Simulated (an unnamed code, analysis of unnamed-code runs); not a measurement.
# K4ZnP2 (R-3m), nudged elastic band: V_K hop (3.9 Å) (q = −1), part 3 of 3

How high is the barrier when K changes place in K4ZnP2 (R-3m)? The case: V_K hop (3.9 Å), charge −1, in a cell of 28 host atoms with 1 K taken out.

unnamed code; plane-wave PAW DFT, PBEsol; nudged elastic band between two relaxed defect structures at fixed charge in a uniform background.

So far, barrier forward (eV): step 4 (nudged elastic band, charge −1) 0.360.

## 5. Single point at the top of the path, PBEsol

A single point at the top of the band gives the levels near the gap and the populations there.

This step: plane-wave PAW DFT, PBEsol; single point of a defect supercell on a structure of the PBEsol path.

Contents of qm1.top.probe/input.yaml:

```yaml
crystal:
  lattice:
    - [-5.5764425, 9.65868174, -2.0e-08]
    - [-11.152885, 0.0, 0.0]
    - [-2.78822125, 1.60978031, 8.63752999]
  atoms:
    - { symbol: K, position: [0.44517552, 0.55575292, 0.4954011] }
    - { symbol: K, position: [0.10476173, 0.09872692, 0.36703829] }
[... 3 atom lines left out ...]
    - { symbol: P, position: [0.44338802, 0.43907785, 0.24254436] }
[... 1 atom line left out ...]
    - { symbol: K, position: [0.40752774, 0.89129199, 0.62278835] }
    - { symbol: K, position: [0.10994109, 0.593184, 0.36736676] }
    - { symbol: K, position: [0.31262923, 0.80759129, 0.12753763] }
    - { symbol: K, position: [0.19335496, 0.68831272, 0.86326919] }
[... 3 atom lines left out ...]
    - { symbol: K, position: [0.89335572, 0.40591252, 0.6106987] }
    - { symbol: K, position: [0.59481422, 0.10785006, 0.37950261] }
    - { symbol: K, position: [0.79742785, 0.31539863, 0.16208592] }
    - { symbol: K, position: [0.68554749, 0.20359167, 0.82861345] }
[... 6 atom lines left out ...]
    - { symbol: Zn, position: [0.50471887, 0.49653962, -0.00469591] }
[... 1 atom line left out ...]
    - { symbol: P, position: [0.56202818, 0.55772189, 0.74799637] }
total_charge: -1
basis:
  ecutwfc: 420
  xc_grid: 2
hamiltonian:
  xc: pbesol
kpoints:
  mp_grid: { grid: [1, 1, 1], shift: [0.25, 0.25, 0.25] }
scf:
  occupations: { method: fixed }
  max_iter: 100
output:
  forces: true
  eigenvalues: true
  eigenstates: { localisation: true }
  populations: true
  write_density: true
  write_potential: true
  volumetric_format: npy
  elf: true
checkpoint:
  write: "../qm1.top.probe.run"
  compress: false
  write_wavefunctions: false
  write_every: 100000
```

Launch:

```sh
$ dft run input.yaml --threads 4 --pin off --max-ram 7536MiB --backend cpu --events-out ev --progress --plain --runs-dir out
```

Numbers of over 12 decimals in the logs are rounded to 6 here.

The program printed:

```text
[...]
Crystal: 27 atoms, lattice volume = 930.453 Å³
Basis set: ecut = 420 eV, 18241 PW (Γ), exchange–correlation on 150×150×128 points (8 copies of the dense FFT grid, shifted against one another)
Bands: 139, of which v1, the nominal top of the filled ones, is band 112 counted from 1 (111 counted from 0)
Symmetry: 1 space group operations
[...]
k-points: 1
[...]
SCF iter   1: F=—  HF=-41789.773825 eV  |F-HF|=—  |Δ(HF+E_count)|=         —  Δρ=1.19e-2  dr2=1.25e0  ethr=1.77e-3  ⟨swp⟩=5.0  Hψ=536  notcnv=0  defer=24
[...]
SCF iter  11: F=-41789.375041 eV  HF=-41789.375041 eV  |F-HF|=1.94e-8  |Δ(HF+E_count)|=   2.79e-7  Δρ=1.95e-6  dr2=6.93e-8  ethr=4.46e-11  ⟨swp⟩=32.0  Hψ=1465  notcnv=0
SCF 1 converged in 11 iterations: F = -41789.375041 eV  dr2 = 6.93e-8
[...]
SCF converged after 11 iterations
Free energy (F): -41789.375041 eV
[...]
atom   8  K      0.00236629     0.00254465     0.00147877
  [... 1 atom left out ...]
  atom  10  K     -0.00157516    -0.00165970    -0.00014714
  atom  11  K     -0.00057982    -0.00057648    -0.00168168
  [... 3 atoms left out ...]
  atom  15  K     -0.00383133    -0.00180423     0.00374141
  atom  16  K      0.00275216     0.00302037     0.00033173
  atom  17  K      0.00298496     0.00106330    -0.00202760
  atom  18  K     -0.00060525     0.00202540     0.00121138
  [... 8 atoms left out ...]
  atom  27  P      0.00379907    -0.00279853     0.00318662
  max |Σ_I F_I| component: 2.55e-5 eV/Å
--- Band table (eV) ---
[...]
--- Löwdin populations: 27 sites ---
  site symbol       q [e]
     0      K      8.3564
     1      K      8.3715
  [... 3 atoms left out ...]
     5      P      6.5254
  [... 1 atom left out ...]
     7      K      8.3654
  [... 1 atom left out ...]
     9      K      8.4284
    10      K      8.4286
  [... 3 atoms left out ...]
    14      K      8.3600
    15      K      8.3602
    16      K      8.4228
    17      K      8.4230
  [... 8 atoms left out ...]
    26      P      6.5249
  spilling = 0.010339 (of n_electrons = 224.000000)
[key lines of the parts left out:]
Fermi energy:    3.372196 eV
```

The job ended after 11 s (4 threads of Arm Neoverse V2, shared host; peak memory 1.1 GiB; 39 s of CPU time).

Read from the output:

```yaml
free_energy: -41789.3750 eV
```

From eigenstates.tsv, first k-point; energies on the run's zero. The participation number counts the atoms that a state is spread over, of 27; bands count from 0.

```tsv
spin	band	energy (eV)	occupation	participation	largest share on	share
both	106	2.885	2.00	12.5	P20	0.13
both	107	3.162	2.00	9.4	P26	0.20
both	108	3.215	2.00	9.0	P26	0.21
both	109	3.226	2.00	10.5	P14	0.14
both	110	3.303	2.00	7.4	P27	0.24
both	111	3.372	2.00	7.1	P13	0.19
both	112	4.732	0.00	25.1	K1	0.08
both	113	5.267	0.00	21.2	Zn5	0.08
both	114	5.326	0.00	20.0	K4	0.08
both	115	5.508	0.00	25.8	K3	0.05
both	116	5.852	0.00	22.3	K18	0.08
```

Under PBEsol at one point at (¼, ¼, ¼), the highest filled state is spread over 7 of 27 atoms, and the lowest empty one, 1.36 eV above it, is spread over 25 of 27 atoms.

Löwdin populations of the atoms near the centre, and their excess over far atoms of the same element, which can also hold differences between inequivalent host sites (the log counts sites from 0):

```tsv
atom	distance from the centre (Å)	electrons	excess
K1	0.62	8.356	-0.045
P27	2.90	6.525	0.031
P6	2.97	6.525	0.032
K18	3.91	8.423	0.022
K17	3.97	8.423	0.022
K11	4.18	8.429	0.028
K10	4.24	8.428	0.028
K15	4.34	8.360	-0.041
```

Electrostatic potential energy in the ac plane at fractional y = 0.500, through the centre, with atoms of Zn within 0.45 Å of it. With pseudopotentials it is smooth inside the atoms' cores, unlike the true potential.

Values in eV, 13 rows by 16 columns, each cell a mean:
```
-32 -14   5   6   5   6   4 -18 -31 -10   6   6   5   6   4 -18
 -7  -1   6   7   6   6   7   4  -5  -1   6   7   6   6   7   4
-12 -18   3   8   7   6   7   7  -7 -25  -3   7   6   6   7   6
-10 -30  -5   7   7   6   6   7  -1 -23  -9   6   5   4   6   6
  5  -1   3   7   7   5   3   3   5   3   4   6   2  -3   1   6
  6   6   6   7   7   4  -6 -19  -4   5   7   7   3  -5  -2   4
  5   3   3   5   6   5  -5 -29 -17   2   6   7   6   3   2   4
  5   0  -6   1   6   6   4  -3  -4   3   6   7   7   7   6   6
  6   3  -3   0   5   4   1   4   6   6   6   7   8   7   2   2
  1   6   4   4   6   0 -25 -11   6   7   6   7   8   6 -16 -26
 -2   7   7   6   7   5 -14 -13   5   7   6   6   7   7  -5 -23
 -2   6   7   6   6   7   3  -7  -2   6   6   5   6   7   5  -4
-29  -4   6   5   6   6   0 -28 -29  -4   6   5   5   6   2 -25
```
Columns run along a (11.2 Å; values clipped at the 3rd and 97th percentile), rows up along c (9.2 Å). Atoms in or near the plane, at fractional coordinates: Zn at (0.01, 0.99), Zn at (0.50, 0.00).

ELF in the ac plane at fractional y = 0.500, through the centre, with atoms of Zn within 0.45 Å of it. It is the smooth field of the valence electrons, not physical close to the nuclei.

Ten even steps from '0' (0.00) to '9' (0.88), each cell a mean:
```
0012320000022210002331000012220
0012321000013221112343100002321
3344442000013444455665200002444
7887764100013567888887410002467
8888876310013678887898630002578
9757998630002579976899730001478
9978998741001268998999610000168
9999999751000014899999411342027
8999998740002221369997302786203
4677776520026875214775103898510
0122222100038999621243101688610
0000000000027999951011000244310
0014431000004899972000000000000
0037884101311368851000001111221
2026996103764212210000124667776
7213785115999752100000146899999
9620242016999998531000147899999
9951000027998899874100036899879
9974100037997689875200015799857
8876200137888888865200002688888
8765300025778877654200001467788
4444310013555433333200000245444
1223310001343210122310000133221
0022310000232200012320000023210
```
Columns run along a (11.2 Å), rows up along c (9.2 Å). Atoms in or near the plane, at fractional coordinates: Zn at (0.01, 0.99), Zn at (0.50, 0.00).

Valence density in the ac plane at fractional y = 0.500, through the centre, with atoms of Zn within 0.45 Å of it. It is the smooth field of the valence electrons, not physical close to the nuclei.

Values in e/Å³, 13 rows by 16 columns, each cell a mean:
```
13  1  0  0  0  0  0  3 10  1  0  0  0  0  0  2
 1  0  0  0  0  0  0  0  1  0  0  0  0  0  0  0
 1  1  0  0  0  0  0  0  1  1  0  0  0  0  0  0
 1  1  0  0  0  0  0  0  0  1  1  0  0  0  0  0
 0  0  0  0  0  0  0  0  0  0  0  0  0  0  0  0
 0  0  0  0  0  0  1  1  0  0  0  0  0  0  0  0
 0  0  0  0  0  0  1  2  1  0  0  0  0  0  0  0
 0  0  1  0  0  0  0  0  0  0  0  0  0  0  0  0
 0  0  0  0  0  0  0  0  0  0  0  0  0  0  0  0
 0  0  0  0  0  0  1  1  0  0  0  0  0  0  1  1
 0  0  0  0  0  0  1  1  0  0  0  0  0  0  0  1
 0  0  0  0  0  0  0  1  0  0  0  0  0  0  0  1
10  0  0  0  0  0  0  6 11  0  0  0  0  0  0  4
```
Columns run along a (11.2 Å), rows up along c (9.2 Å). Atoms in or near the plane, at fractional coordinates: Zn at (0.01, 0.99), Zn at (0.50, 0.00).

The distance between the highest filled and the lowest empty level goes from 1.44 eV at the start to 1.36 eV at the top.

## 6. Saddle search from image 3

A minimum-mode search from an image of the band needs no end points, and checks the top by another method.

This step: plane-wave PAW DFT, PBEsol; minimum-mode saddle search in a defect supercell, started from an image of the band.

Contents of qm1.saddle/input.yaml:

```yaml
crystal:
  lattice:
    - [-5.5764425, 9.65868174, -2.0e-08]
    - [-11.152885, 0.0, 0.0]
    - [-2.78822125, 1.60978031, 8.63752999]
  atoms:
    - { symbol: K, position: [0.44517552, 0.55575292, 0.4954011] }
    - { symbol: K, position: [0.10476173, 0.09872692, 0.36703829] }
    - { symbol: K, position: [0.31132777, 0.29407421, 0.13133427] }
    - { symbol: K, position: [0.21837816, 0.21581757, 0.78885559] }
    - { symbol: Zn, position: [-0.00425522, 0.00512861, -0.00447869] }
    - { symbol: P, position: [0.44338802, 0.43907785, 0.24254436] }
    - { symbol: P, position: [0.04900531, 0.04786749, 0.74097542] }
    - { symbol: K, position: [0.40752774, 0.89129199, 0.62278835] }
    - { symbol: K, position: [0.10994109, 0.593184, 0.36736676] }
    - { symbol: K, position: [0.31262923, 0.80759129, 0.12753763] }
    - { symbol: K, position: [0.19335496, 0.68831272, 0.86326919] }
    - { symbol: Zn, position: [0.00999299, 0.49797819, -0.01265839] }
    - { symbol: P, position: [0.44623527, 0.95039994, 0.25683646] }
    - { symbol: P, position: [0.05026644, 0.55506711, 0.73336871] }
    - { symbol: K, position: [0.89335572, 0.40591252, 0.6106987] }
    - { symbol: K, position: [0.59481422, 0.10785006, 0.37950261] }
    - { symbol: K, position: [0.79742785, 0.31539863, 0.16208592] }
    - { symbol: K, position: [0.68554749, 0.20359167, 0.82861345] }
    - { symbol: Zn, position: [0.50334023, -0.00930876, 0.00287949] }
    - { symbol: P, position: [0.97155655, 0.44417974, 0.24068348] }
    - { symbol: P, position: [0.55708968, 0.0291253, 0.74952495] }
    - { symbol: K, position: [0.90244154, 0.89639782, 0.62375115] }
    - { symbol: K, position: [0.78534428, 0.78276276, 0.20122837] }
    - { symbol: K, position: [0.70701387, 0.68971545, 0.85898429] }
    - { symbol: Zn, position: [0.50471887, 0.49653962, -0.00469591] }
    - { symbol: P, position: [0.95309436, 0.95193239, 0.25009519] }
    - { symbol: P, position: [0.56202818, 0.55772189, 0.74799637] }
total_charge: -1
basis:
  ecutwfc: 420
  xc_grid: 2
hamiltonian:
  xc: pbesol
kpoints:
  mp_grid: { grid: [1, 1, 1], shift: [0.25, 0.25, 0.25] }
scf:
  occupations: { method: fixed }
  max_iter: 100
output:
  forces: true
saddle:
  mode_guess:
    - [-0.6258, 0.3621, -0.5866]
    - [0.0082, -0.0032, -0.0032]
[... 3 atom lines left out ...]
    - [0.0101, 0.0169, 0.0078]
[... 1 atom line left out ...]
    - [-0.0519, -0.0009, 0.0265]
    - [-0.025, 0.0458, 0.0282]
    - [0.0019, -0.0939, -0.141]
    - [0.0821, 0.0457, -0.1423]
[... 3 atom lines left out ...]
    - [-0.023, 0.0079, 0.0099]
    - [-0.0187, 0.0155, 0.0102]
    - [0.039, 0.0427, -0.0914]
    - [-0.0179, -0.0547, -0.092]
[... 6 atom lines left out ...]
    - [-0.007, 0.0038, 0.01]
[... 1 atom line left out ...]
    - [-0.0114, -0.0166, 0.0082]
  f_tol: 0.05
  max_steps: 30
  order_check: false
  dr2_threshold: 1.0e-08
```

The program printed:

```text
[...]
Warning: saddle: disabling space-group detection — the unstable mode generally breaks the start geometry's symmetry, and a symmetrised force would hide it, so no spatial operation reduces the k-mesh or symmetrises the density; [...]
[...]
saddle search: every force call converges dr2 to 1.0e-8 eV
Crystal: 27 atoms, lattice volume = 930.453 Å³
Basis set: ecut = 420 eV, 18241 PW (Γ), exchange–correlation on 150×150×128 points (8 copies of the dense FFT grid, shifted against one another)
Bands: 139, of which v1, the nominal top of the filled ones, is band 112 counted from 1 (111 counted from 0)
Symmetry: 1 space group operations
k-points: 1
[...]
SCF iter   1: F=—  HF=-41789.768697 eV  |F-HF|=—  |Δ(HF+E_count)|=         —  Δρ=1.18e-2  dr2=1.25e0  ethr=1.77e-3  ⟨swp⟩=6.0  Hψ=442  notcnv=0  defer=23
[...]
- { symbol: P, position: [0.050335, 0.554866, 0.733679] }
[...]
- { symbol: K, position: [0.685872, 0.203487, 0.828300] }
    - { symbol: Zn, position: [0.503312, -0.009023, 0.002877] }
    - { symbol: P, position: [0.971759, 0.443997, 0.240975] }
    - { symbol: P, position: [0.557029, 0.029249, 0.749528] }
    - { symbol: K, position: [0.902396, 0.896100, 0.623541] }
    - { symbol: K, position: [0.785418, 0.782822, 0.201343] }
    - { symbol: K, position: [0.706802, 0.689561, 0.859685] }
    - { symbol: Zn, position: [0.504730, 0.496268, -0.004732] }
    - { symbol: P, position: [0.953081, 0.951939, 0.249815] }
    - { symbol: P, position: [0.561878, 0.557604, 0.747997] }
  unstable mode:
  mode_guess:
    - [-0.62143869, 0.35959561, -0.56465184]
    - [0.02864977, -0.01497429, 0.03355259]
    - [0.03603248, -0.00994995, 0.04842054]
    - [-0.04292148, 0.00040635, -0.03022581]
    - [0.04485071, -0.02533059, 0.01376283]
[...]
- [0.02803454, -0.02717626, 0.04852308]
    - [0.01306405, -0.00779666, 0.04708755]
    - [0.01357674, -0.01435906, 0.01847956]
    - [0.00855240, -0.02871433, 0.04524187]
[key lines of the parts left out:]
SCF converged after 7 iterations
Free energy (F): -41789.375173 eV
Fermi energy:    3.372447 eV
```

Elapsed: 1.7 min, on 4 threads; peak memory 1.1 GiB; 6.6 min of CPU time.

Read from the output:

```yaml
free_energy: -41789.3752 eV
barrier_forward: 0.3595 eV
barrier_of_band: 0.3596 eV
```

This gives 0.360 eV against the band's 0.360 eV: both methods end at the same energy.

## 7. Results

| Item | Value |
| --- | --- |
| barrier forward | 0.36 eV |
| barrier backward | 0.36 eV |
| end less start | 0.00 eV |
| hop length | 3.50 Å |
| band iterations, as the log counts them | 10 |
| saddle search from image 3 | 0.36 eV |

In words: The top of the band lies 0.36 eV above the start and 0.36 eV above the end, which are alike in energy and neighbours. With an assumed prefactor of 1e13 per second it gives one hop a second along this one path at about 140 K; whether such hops link up through the crystal wasn't checked. At the top K1 stands 3.00 Å from its nearest P, 0.11 Å closer than at the start. No image-charge correction is applied; it largely cancels along a path if the charge stays localised alike. Limits: one k-point off the zone centre stands for the whole zone.

[Logs are printed without paths, hosts, clocks, repeated set-up lines and the standing remarks that a program may print on its own settings, such as how far it seeks lower states.]

[Hosts, paths, dates, database ids (printed as entryN), source tags and the programs' standing remarks are cut or masked in the printed files.]
